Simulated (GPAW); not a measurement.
# Cost against accuracy in the optics of Ni2TeSe (model structure)

Settings are changed, step by step, from a base run on Ni2TeSe (model structure). The structure is a model built here, which may or may not match a known phase. It was built so: 1 of the 2 Te atoms of the cell replaced by Se in the P6_3/mmc structure of NiTe. The cell given below was relaxed beforehand with the unnamed code.

Method: DFT, revPBE, plane-wave PAW (GPAW data sets), scalar-relativistic, RPA, optical limit, in GPAW 26.7.0.

## 1. The structure

Symmetry: P-6m2, No. 187, hexagonal system. Conventional cell: a = 3.903 Å, b = 3.903 Å, c = 5.292 Å, α = 90.00°, β = 90.00°, γ = 120.00°. Nearest to Te lie 6 Ni at 2.63 Å. Se has 6 Ni at 2.59 Å nearest. Ni has 2 Ni at 2.57 to 2.72 Å and 3 Se at 2.59 Å and 3 Te at 2.63 Å nearest. 1 of the 2 Te atoms of the cell replaced by Se in the P6_3/mmc structure of NiTe. Farther neighbours and most contacts between anions are not listed.

Coordinates:

```cif
data_structure
_symmetry_space_group_name_H-M 'P-6m2'
_symmetry_Int_Tables_number 187
_cell_length_a 3.9027
_cell_length_b 3.9027
_cell_length_c 5.2922
_cell_angle_alpha 90.000
_cell_angle_beta 90.000
_cell_angle_gamma 120.000
_cell_volume 69.81
loop_
_atom_site_label
_atom_site_type_symbol
_atom_site_symmetry_multiplicity
_atom_site_Wyckoff_symbol
_atom_site_fract_x
_atom_site_fract_y
_atom_site_fract_z
_atom_site_occupancy
Te1 Te 1 a 0.00000 0.00000 0.00000 1
Se1 Se 1 d 0.33333 0.66667 0.50000 1
Ni1 Ni 2 i 0.66667 0.33333 0.25719 1
```

## 2. Bands for the response

At the fixed density, many empty bands are solved on the mesh of the response, since the spectrum sums over them.

This step: DFT, revPBE, plane-wave PAW (GPAW data sets), scalar-relativistic, bands at fixed density (GPAW 26.7.0).

nscf.py

```python
from ase.dft.bandgap import bandgap
from gpaw import GPAW, FermiDirac

calc = GPAW('gs.gpw').fixed_density(kpts={'size': (12, 12, 6), 'gamma': True}, nbands=44, convergence={'bands': 38},
                                    occupations=FermiDirac(0.05), txt='nscf.txt')
print('gap (eV)', bandgap(calc, output=None)[0])
print('direct gap (eV)', bandgap(calc, direct=True, output=None)[0])
calc.write('full.gpw', mode='all')
```

Run with:

```console
$ OMP_NUM_THREADS=1 python nscf.py
```

Numbers of over 12 decimals in the logs are rounded to 6 here.

What it wrote:

```text
Diagonalizing LCAO Hamiltonian
Converting LCAO to pw mode
convergence criteria:
- Maximum integral of absolute [eigenst]ate change: 4e-08 eV^2 / valence electron
maximum number of iterations: 150

SCF iterations
|iter     |      energy | eigst |  dens |  magmom |
|iter:   1||             | +2.63 |       |  +0.0002|
|iter:   2||             | +1.89 |       |  +0.0002|
|iter:   3||             | +1.07 |       |  +0.0002|
[...]
|iter:  18||             | -6.69 |       |  +0.0002|
|iter:  19||             | -7.12 |       |  +0.0002|
|iter:  20||             | -7.51c|       |  +0.0002|
SCF steps: 20
  __  _  _
 | _ |_)|_||  |
 |__||  | ||/\| - 26.7.0

Versions:
  Python: 3.12.14
  ASE:    3.29.0
  Numpy:  2.5.5
  Scipy:  1.18.1
  Libxc:  7.0.0

Input parameters:
  mode=PW(ecut=400.0),
  convergence={'bands': 38},
  gpts=array([20, 20, 25]),
  kpts=MonkhorstPack(size=(12, 12, 6), gamma=True),
  maxiter=150,
  nbands=44,
  occupations=Occupations(name='fermi-dirac', width=0.05, fixmagmom=False),
  parallel={},
  xc=XC(name='revPBE')

--- standard output ---
gap (eV) 0.0
direct gap (eV) 0.0
```

Elapsed: 11 min, on 1 thread of Arm Neoverse V2, shared host; peak memory 0.71 GiB.

## 3. Dielectric function, RPA

Local fields let the induced charge screen the field inside the cell, which as a rule lowers ε, most along directions where the density is uneven.

This step: DFT, revPBE, plane-wave PAW (GPAW data sets), scalar-relativistic, RPA, optical limit (GPAW 26.7.0).

df.py

```python
from gpaw.response.df import DielectricFunction

df = DielectricFunction('full.gpw', frequencies={'type': 'nonlinear', 'domega0': 0.03, 'omega2': 8},
                        ecut=50,
                        eta=0.05,
                        nbands=38,
                        rate=0.1,
                        txt='df.txt')
for direction in ['x', 'z']:
    df.get_dielectric_function(xc='RPA', direction=direction, filename=f'df_{direction}.csv')
```

Run with:

```console
$ OMP_NUM_THREADS=1 python df.py
```

What it wrote:

```text
Using integrator: PointIntegrator
NonLinearFrequencyDescriptor(from 0.000 to 81.948 eV, 522 points)
Nonperiodic BCs:  [False False False]
Using integrator: PointIntegrator
NonLinearFrequencyDescriptor(from 0.000 to 81.948 eV, 522 points)
Nonperiodic BCs:  [False False False]
Using integrator: PointIntegrator

Calculating chi0 body with:
    Ground state adapter containing:
    Number of spins: 2
    Number of kpoints: 864
    Number of irreducible kpoints: 242
    Number of completely occupied states: 18
    Number of partially occupied states: 24

[...]
Integral kind: spectral function wings

Calculating drude chi0 with:
    Number of frequency points:522
    Plasma frequency decay rate: 0.1 eV

    Ground state adapter containing:
    Number of spins: 2
    Number of kpoints: 864
    Number of irreducible kpoints: 242
    Number of completely occupied states: 18
    Number of partially occupied states: 24

Symmetries of q_c:
    Direct symmetries (Uq -> q): 2
    Indirect symmetries (TUq -> q): 2
In total 4 allowed symmetries.

242 groups of equivalent kpoints. 71.990741% reduction.

Integral kind: intraband
Plasma frequency:
[[4.67+0.j   0.  -0.04j 0.  +0.02j]
 [0.  -0.04j 4.67+0.j   0.02-0.j  ]
 [0.  +0.02j 0.02-0.j   5.53+0.j  ]]
```

The job ended after 75 s (1 thread; peak memory 0.39 GiB).

The Im ε has structure finer than the step of the table below, so its rows give means over 0.5 eV, whole bins alone (the curve runs from 0.305 to 15.0 eV). Peaks (eV: height): E ∥ x 0.94: 49.9; E ∥ z 3.68: 14.4.

Sum at mesh points, not converged in k. Im ε against photon energy; means over each step:

```csv
photon energy (eV),E ∥ x,E ∥ z
1.0,37.6,37.3
1.5,24.2,17.7
2.0,14.3,8.07
2.5,9.72,6.15
3.0,8.53,7.57
3.5,8.36,12.1
4.0,9.00,9.36
4.5,8.43,6.57
5.0,6.99,4.92
5.5,4.72,3.16
6.0,3.73,4.92
6.5,4.20,5.02
7.0,5.36,6.22
7.5,6.16,4.44
8.0,6.42,3.23
8.5,4.59,2.89
9.0,3.18,3.67
9.5,2.91,2.29
10.0,2.80,2.97
10.5,2.15,2.72
11.0,2.18,2.75
11.5,1.76,2.02
12.0,1.48,1.64
12.5,1.42,1.67
13.0,1.17,1.49
13.5,1.08,1.31
14.0,1.13,1.23
14.5,1.11,1.14
```

## 4. Carrier damping, 0.01 eV

The carriers' scattering rate is a typed number in the Drude term.

df.py: that of step 3 with these lines changed.

```diff
@@ -6,5 +6,5 @@
                         nbands=38,
-                        rate=0.1,
+                        rate=0.01,
                         txt='df.txt')
-for direction in ['x', 'z']:
+for direction in ['x']:
     df.get_dielectric_function(xc='RPA', direction=direction, filename=f'df_{direction}.csv')
```

Run with:

```console
$ OMP_NUM_THREADS=1 python df.py
```

What it wrote:

```text
Using integrator: PointIntegrator
NonLinearFrequencyDescriptor(from 0.000 to 81.948 eV, 522 points)
Nonperiodic BCs:  [False False False]
Using integrator: PointIntegrator
NonLinearFrequencyDescriptor(from 0.000 to 81.948 eV, 522 points)
Nonperiodic BCs:  [False False False]
Using integrator: PointIntegrator

Calculating chi0 body with:
    Ground state adapter containing:
    Number of spins: 2
    Number of kpoints: 864
    Number of irreducible kpoints: 242
    Number of completely occupied states: 18
    Number of partially occupied states: 24

[...]
Integral kind: spectral function wings

Calculating drude chi0 with:
    Number of frequency points:522
    Plasma frequency decay rate: 0.01 eV

    Ground state adapter containing:
    Number of spins: 2
    Number of kpoints: 864
    Number of irreducible kpoints: 242
    Number of completely occupied states: 18
    Number of partially occupied states: 24

Symmetries of q_c:
    Direct symmetries (Uq -> q): 2
    Indirect symmetries (TUq -> q): 2
In total 4 allowed symmetries.

242 groups of equivalent kpoints. 71.990741% reduction.

Integral kind: intraband
Plasma frequency:
[[4.67+0.j   0.  -0.04j 0.  +0.02j]
 [0.  -0.04j 4.67+0.j   0.02-0.j  ]
 [0.  +0.02j 0.02-0.j   5.53+0.j  ]]
```

The job ended after 75 s (1 thread; peak memory 0.39 GiB).

The Im ε has structure finer than the step of the table below, so its rows give means over 0.25 eV, whole bins alone (the curve runs from 0.305 to 15.0 eV). Peaks (eV: height): base run 0.944: 49.9; carrier damping, 0.01 eV 0.944: 45.4.

The runs together. Im ε against photon energy; means over each step:

```csv
photon energy (eV),base run,"carrier damping, 0.01 eV"
0.50,149,116
0.75,54.1,44.7
1.00,39.0,35.0
1.25,29.7,27.7
1.50,24.8,23.7
1.75,17.9,17.1
2.00,14.5,14.0
2.25,11.3,11.0
2.50,9.28,9.03
2.75,9.73,9.54
3.00,8.75,8.61
3.25,7.09,6.98
3.50,8.63,8.54
3.75,9.13,9.06
4.00,8.12,8.06
4.25,9.85,9.80
4.50,8.36,8.31
4.75,8.00,7.96
5.00,7.35,7.31
5.25,5.17,5.14
5.50,5.01,4.98
5.75,3.80,3.78
6.00,3.74,3.72
6.25,3.89,3.87
6.50,4.19,4.17
6.75,4.64,4.62
7.00,5.28,5.27
7.25,6.07,6.06
7.50,6.11,6.10
7.75,6.59,6.58
8.00,6.98,6.97
8.25,4.91,4.90
8.50,5.01,5.00
8.75,3.24,3.23
9.00,3.25,3.24
9.25,3.03,3.02
9.50,2.82,2.82
9.75,2.98,2.98
10.00,2.74,2.74
10.25,2.59,2.58
10.50,2.10,2.10
10.75,1.97,1.97
11.00,2.31,2.31
11.25,2.07,2.07
11.50,1.78,1.78
11.75,1.44,1.44
12.00,1.49,1.49
12.25,1.54,1.53
12.50,1.43,1.42
12.75,1.24,1.24
13.00,1.17,1.17
13.25,1.11,1.11
13.50,1.06,1.06
13.75,1.14,1.14
14.00,1.13,1.13
14.25,1.14,1.14
14.50,1.15,1.14
14.75,0.976,0.975
```

## 5. A changed input

In this try the input is made faulty on purpose, to show what that does.

df.py: that of step 4 with these lines changed.

```diff
@@ -6,5 +6,5 @@
                         nbands=38,
-                        rate=0.01,
+                        rate=0.1,
                         txt='df.txt')
-for direction in ['x']:
+for direction in ['w']:
     df.get_dielectric_function(xc='RPA', direction=direction, filename=f'df_{direction}.csv')
```

Run with:

```console
$ OMP_NUM_THREADS=1 python df.py
```

What it wrote:

```text
Using integrator: PointIntegrator
NonLinearFrequencyDescriptor(from 0.000 to 81.948 eV, 522 points)
Nonperiodic BCs:  [False False False]
Using integrator: PointIntegrator
NonLinearFrequencyDescriptor(from 0.000 to 81.948 eV, 522 points)
Nonperiodic BCs:  [False False False]
Using integrator: PointIntegrator

Calculating chi0 body with:
    Ground state adapter containing:
    Number of spins: 2
    Number of kpoints: 864
    Number of irreducible kpoints: 242
    Number of completely occupied states: 18
    Number of partially occupied states: 24

    Linear response parametrization:
    q_c: [0.0, 0.0, 0.0]
    Number of frequency points: 522
    Planewave cutoff: 50.0
    Number of bands: 38
    Number of planewaves: 55
    Broadening (eta): 0.05

Integrating chi0 body.

Symmetries of q_c:
    Direct symmetries (Uq -> q): 2
    Indirect symmetries (TUq -> q): 2
In total 4 allowed symmetries.

242 groups of equivalent kpoints. 71.990741% reduction.

Integral kind: spectral function

Calculating chi0 optical extensions with:
    Ground state adapter containing:
    Number of spins: 2
    Number of kpoints: 864
    Number of irreducible kpoints: 242
    Number of completely occupied states: 18
    Number of partially occupied states: 24

    Linear response parametrization:
    Number of frequency points: 522
    Planewave cutoff: 50.0
    Number of bands: 38
    Number of planewaves: 55
    Broadening (eta): 0.05
Integrating chi0 head and wings.

Symmetries of q_c:
    Direct symmetries (Uq -> q): 2
    Indirect symmetries (TUq -> q): 2
In total 4 allowed symmetries.

242 groups of equivalent kpoints. 71.990741% reduction.

Integral kind: spectral function wings

Calculating drude chi0 with:
    Number of frequency points:522
    Plasma frequency decay rate: 0.1 eV

    Ground state adapter containing:
    Number of spins: 2
    Number of kpoints: 864
    Number of irreducible kpoints: 242
    Number of completely occupied states: 18
    Number of partially occupied states: 24

Symmetries of q_c:
    Direct symmetries (Uq -> q): 2
    Indirect symmetries (TUq -> q): 2
In total 4 allowed symmetries.

242 groups of equivalent kpoints. 71.990741% reduction.

Integral kind: intraband
Plasma frequency:
[[4.67+0.j   0.  -0.04j 0.  +0.02j]
 [0.  -0.04j 4.67+0.j   0.02-0.j  ]
 [0.  +0.02j 0.02-0.j   5.53+0.j  ]]

--- standard output ---
[traceback left out]
KeyError: 'w'
```

The job ended after 75 s (1 thread; peak memory 0.39 GiB).

The run ended with an error.

The fault put into the input: a direction that is no axis.

The base run's input doesn't have this fault.

## 6. Local-field cutoff, 100 eV

Local fields come from the short-wavelength part of the response; the cutoff sets how many plane waves describe it.

df.py

```python
from gpaw.response.df import DielectricFunction

df = DielectricFunction('full.gpw', frequencies={'type': 'nonlinear', 'domega0': 0.03, 'omega2': 8},
                        ecut=100,
                        eta=0.05,
                        nbands=38,
                        rate=0.1,
                        txt='df.txt')
for direction in ['z']:
    df.get_dielectric_function(xc='RPA', direction=direction, filename=f'df_{direction}.csv')
```

Run with:

```console
$ OMP_NUM_THREADS=1 python df.py
```

What it wrote:

```text
Using integrator: PointIntegrator
NonLinearFrequencyDescriptor(from 0.000 to 81.948 eV, 522 points)
Nonperiodic BCs:  [False False False]
Using integrator: PointIntegrator
NonLinearFrequencyDescriptor(from 0.000 to 81.948 eV, 522 points)
Nonperiodic BCs:  [False False False]
Using integrator: PointIntegrator

Calculating chi0 body with:
    Ground state adapter containing:
    Number of spins: 2
    Number of kpoints: 864
    Number of irreducible kpoints: 242
    Number of completely occupied states: 18
    Number of partially occupied states: 24

[...]
Integral kind: spectral function wings

Calculating drude chi0 with:
    Number of frequency points:522
    Plasma frequency decay rate: 0.1 eV

    Ground state adapter containing:
    Number of spins: 2
    Number of kpoints: 864
    Number of irreducible kpoints: 242
    Number of completely occupied states: 18
    Number of partially occupied states: 24

Symmetries of q_c:
    Direct symmetries (Uq -> q): 2
    Indirect symmetries (TUq -> q): 2
In total 4 allowed symmetries.

242 groups of equivalent kpoints. 71.990741% reduction.

Integral kind: intraband
Plasma frequency:
[[4.67+0.j   0.  -0.04j 0.  +0.02j]
 [0.  -0.04j 4.67+0.j   0.02-0.j  ]
 [0.  +0.02j 0.02-0.j   5.53+0.j  ]]
```

It took 94 s on 1 thread; peak memory 1 GiB.

The Im ε has structure finer than the step of the table below, so its rows give means over 0.5 eV, whole bins alone (the curve runs from 0.305 to 15.0 eV). Peaks (eV: height): base run 3.68: 14.4; local-field cutoff, 100 eV 3.68: 14.4.

The runs together. Table of Im ε by photon energy; means over each step:

```csv
photon energy (eV),base run,"local-field cutoff, 100 eV"
1.0,37.3,37.2
1.5,17.7,17.7
2.0,8.07,8.13
2.5,6.15,6.17
3.0,7.57,7.53
3.5,12.1,12.0
4.0,9.36,9.35
4.5,6.57,6.58
5.0,4.92,4.93
5.5,3.16,3.16
6.0,4.92,4.90
6.5,5.02,4.97
7.0,6.22,6.18
7.5,4.44,4.43
8.0,3.23,3.22
8.5,2.89,2.87
9.0,3.67,3.64
9.5,2.29,2.28
10.0,2.97,2.95
10.5,2.72,2.72
11.0,2.75,2.76
11.5,2.02,2.05
12.0,1.64,1.66
12.5,1.67,1.70
13.0,1.49,1.51
13.5,1.31,1.33
14.0,1.23,1.25
14.5,1.14,1.16
```

## 7. Coarser mesh, 6×6×6

A change of the response mesh tests the sum over the zone.

This step: DFT, revPBE, plane-wave PAW (GPAW data sets), scalar-relativistic, bands at fixed density (GPAW 26.7.0).

nscf.py: that of step 2 with these lines changed.

```diff
@@ -3,3 +3,3 @@
 
-calc = GPAW('gs.gpw').fixed_density(kpts={'size': (12, 12, 6), 'gamma': True}, nbands=44, convergence={'bands': 38},
+calc = GPAW('gs.gpw').fixed_density(kpts={'size': (6, 6, 6), 'gamma': True}, nbands=44, convergence={'bands': 38},
                                     occupations=FermiDirac(0.05), txt='nscf.txt')
```

Run with:

```console
$ OMP_NUM_THREADS=1 python nscf.py
```

What it wrote:

```text
Diagonalizing LCAO Hamiltonian
Converting LCAO to pw mode
convergence criteria:
- Maximum integral of absolute [eigenst]ate change: 4e-08 eV^2 / valence electron
maximum number of iterations: 150

SCF iterations
|iter     |      energy | eigst |  dens |  magmom |
|iter:   1||             | +2.63 |       |  +0.0002|
|iter:   2||             | +1.90 |       |  +0.0002|
|iter:   3||             | +1.08 |       |  +0.0002|
[...]
|iter:  19||             | -6.78 |       |  +0.0002|
|iter:  20||             | -7.18 |       |  +0.0002|
|iter:  21||             | -7.57c|       |  +0.0002|
SCF steps: 21
  __  _  _
 | _ |_)|_||  |
 |__||  | ||/\| - 26.7.0

Versions:
  Python: 3.12.14
  ASE:    3.29.0
  Numpy:  2.5.5
  Scipy:  1.18.1
  Libxc:  7.0.0

Input parameters:
  mode=PW(ecut=400.0),
  convergence={'bands': 38},
  gpts=array([20, 20, 25]),
  kpts=MonkhorstPack(size=(6, 6, 6), gamma=True),
  maxiter=150,
  nbands=44,
  occupations=Occupations(name='fermi-dirac', width=0.05, fixmagmom=False),
  parallel={},
  xc=XC(name='revPBE')

--- standard output ---
gap (eV) 0.0
direct gap (eV) 0.0
```

Elapsed: 3.1 min, on 1 thread; peak memory 0.32 GiB.

## 8. Dielectric function on the coarser mesh, 6×6×6

This step: DFT, revPBE, plane-wave PAW (GPAW data sets), scalar-relativistic, RPA, optical limit (GPAW 26.7.0).

df.py

```python
from gpaw.response.df import DielectricFunction

df = DielectricFunction('full.gpw', frequencies={'type': 'nonlinear', 'domega0': 0.03, 'omega2': 8},
                        ecut=50,
                        eta=0.05,
                        nbands=38,
                        rate=0.1,
                        txt='df.txt')
for direction in ['x']:
    df.get_dielectric_function(xc='RPA', direction=direction, filename=f'df_{direction}.csv')
```

Run with:

```console
$ OMP_NUM_THREADS=1 python df.py
```

What it wrote:

```text
Using integrator: PointIntegrator
NonLinearFrequencyDescriptor(from 0.000 to 81.948 eV, 522 points)
Nonperiodic BCs:  [False False False]
Using integrator: PointIntegrator
NonLinearFrequencyDescriptor(from 0.000 to 81.948 eV, 522 points)
Nonperiodic BCs:  [False False False]
Using integrator: PointIntegrator

Calculating chi0 body with:
    Ground state adapter containing:
    Number of spins: 2
    Number of kpoints: 216
    Number of irreducible kpoints: 68
    Number of completely occupied states: 18
    Number of partially occupied states: 24

[...]
Integral kind: spectral function wings

Calculating drude chi0 with:
    Number of frequency points:522
    Plasma frequency decay rate: 0.1 eV

    Ground state adapter containing:
    Number of spins: 2
    Number of kpoints: 216
    Number of irreducible kpoints: 68
    Number of completely occupied states: 18
    Number of partially occupied states: 24

Symmetries of q_c:
    Direct symmetries (Uq -> q): 2
    Indirect symmetries (TUq -> q): 2
In total 4 allowed symmetries.

68 groups of equivalent kpoints. 68.518519% reduction.

Integral kind: intraband
Plasma frequency:
[[4.78+0.j   0.  -0.05j 0.  +0.04j]
 [0.  -0.05j 4.78+0.j   0.03-0.j  ]
 [0.  +0.04j 0.03-0.j   5.9 +0.j  ]]
```

Elapsed: 23 s, on 1 thread; peak memory 0.34 GiB.

The sum runs over mesh points 0.31 Å⁻¹ apart with no interpolation, so peaks are partly noise of the mesh, and the Drude plasma energy, a sum over the Fermi surface, isn't converged.

The Im ε has structure finer than the step of the table below, so its rows give means over 0.5 eV, whole bins alone (the curve runs from 0.305 to 15.0 eV). Peaks (eV: height): base run 0.94: 49.9.

The runs together. Im ε against photon energy; means over each step:

| photon energy (eV) | base run | dielectric function on the coarser mesh, 6×6×6 |
| --- | --- | --- |
| 1.0 | 37.6 | 38.4 |
| 1.5 | 24.2 | 26.6 |
| 2.0 | 14.3 | 14.2 |
| 2.5 | 9.72 | 8.78 |
| 3.0 | 8.53 | 9.34 |
| 3.5 | 8.36 | 9.14 |
| 4.0 | 9.00 | 8.72 |
| 4.5 | 8.43 | 8.58 |
| 5.0 | 6.99 | 7.05 |
| 5.5 | 4.72 | 3.66 |
| 6.0 | 3.73 | 4.07 |
| 6.5 | 4.20 | 4.78 |
| 7.0 | 5.36 | 4.99 |
| 7.5 | 6.16 | 6.80 |
| 8.0 | 6.42 | 6.39 |
| 8.5 | 4.59 | 3.48 |
| 9.0 | 3.18 | 2.96 |
| 9.5 | 2.91 | 3.36 |
| 10.0 | 2.80 | 3.08 |
| 10.5 | 2.15 | 2.25 |
| 11.0 | 2.18 | 2.25 |
| 11.5 | 1.76 | 1.91 |
| 12.0 | 1.48 | 1.37 |
| 12.5 | 1.42 | 1.10 |
| 13.0 | 1.17 | 1.14 |
| 13.5 | 1.08 | 1.13 |
| 14.0 | 1.13 | 1.21 |
| 14.5 | 1.11 | 1.03 |

## 9. What came out

**Reading.** The carriers' damping of 0.1 eV is typed, not computed; it shapes the response at the lowest energies. Spin-orbit coupling is left out although heavy atoms are present. The magnetic state comes from one start and need not be the lowest. In this version of GPAW the matrix elements of the optical limit are incomplete, which can lower ε − 1 by up to a tenth where first-row anions or d states rule, and shift it by more in d metals. GPAW's carrier term has the form −ωp²/(ω + i·rate)², which damps like twice the rate and fails at low energy, so the curves leave the lowest energies out. In the base run the sum runs over mesh points 0.20 Å⁻¹ apart with no interpolation, so peaks are partly noise of the mesh, and the Drude plasma energy, a sum over the Fermi surface, isn't converged.

[Machine, clock and banner lines and Python warnings are left out of the logs.]

[Logs are printed without paths, hosts, clocks, repeated set-up lines and the standing remarks that a program may print on its own settings, such as how far it seeks lower states.]

[Hosts, paths, dates, database ids (printed as entryN), source tags and the programs' standing remarks are cut or masked in the printed files.]
